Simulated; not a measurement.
In doubt: one-shot GW on d or f shells is unsure, so the values of those runs are not to be relied on; masses and optical values from hybrid runs of this build are listed as unsure (in some of the runs), which bears on the screening that GW takes from such a start.

Rb2CoAgF6 (Fm-3m), computed twice by G0W0.

Symmetry: Fm-3m, No. 225, cubic system. Conventional cell: a = 8.604 Å, b = 8.604 Å, c = 8.604 Å, α = 90.00°, β = 90.00°, γ = 90.00°. Rb has 12 F at 3.05 Å nearest. Nearest to Co lie 6 F at 1.90 Å. Nearest to Ag lie 6 F at 2.41 Å. Nearest to F lie 1 Co at 1.90 Å and 1 Ag at 2.41 Å and 4 Rb at 3.05 Å. Farther neighbours and most contacts between anions are not listed.

```xyz
10
Lattice="0.0000 4.3018 4.3018 4.3018 0.0000 4.3018 4.3018 4.3018 0.0000" Properties=species:S:1:pos:R:3 pbc="T T T"
Rb    2.1509    2.1509    2.1509
Rb    6.4527    6.4527    6.4527
Co    0.0000    0.0000    0.0000
Ag    4.3018    4.3018    4.3018
F     4.3018    4.3018    1.8958
F     6.7079    4.3018    4.3018
F     4.3018    4.3018    6.7079
F     4.3018    1.8958    4.3018
F     4.3018    6.7079    4.3018
F     1.8958    4.3018    4.3018
```

The cell and positions are those that the Materials Project relaxed with its own functionals (PBE, PBE+U or r2SCAN), kept fixed.

The first (start PBE, 4×4×4 mesh, 873 empty bands, screening to 180 eV, PAW set soft_1 files; 1 × NVIDIA H100 80GB HBM3 (shared by 6 runs) with 2 threads of AMD EPYC 7R13 (Zen 3), shared host) gave, on its mesh: starting gap 0.93 eV, G0W0 gap 2.56 eV, RPA ε∞ (mean) 3.55, 49 s.

The second gave: starting gap 3.63 eV, G0W0 gap 5.31 eV, RPA ε∞ (mean) 2.42, 2.9 min.

Q: What was changed in the input? Choose among start, files, mesh, bands and cutoff, frequency model or another key.

Changed: start from PBE to HSE06. A jump of this size in the start, with ε∞ moving the other way, marks another functional. Other changes could give like numbers; this is the one that was made.

Limits: not at the basis limit; no spin polarisation; d shell near the gap, gap tends to lie low; d states lean on the start; no spin-orbit coupling.

[Paths, hosts, dates, memory and timing lines, banners, echoed tables and standing remarks are left out of the program output.]

[Logs are printed without paths, hosts, clocks, repeated set-up lines and the standing remarks that a program may print on its own settings, such as how far it seeks lower states.]

[Runs of the session that timed out or met a known fault of the program may be left out.]

[Cells called generated may have been cut or substituted from an entry of the Crystallography Open Database or the Materials Project.]

[Hosts, paths, dates, database ids (printed as entryN), source tags and the programs' standing remarks are cut or masked in the printed files.]
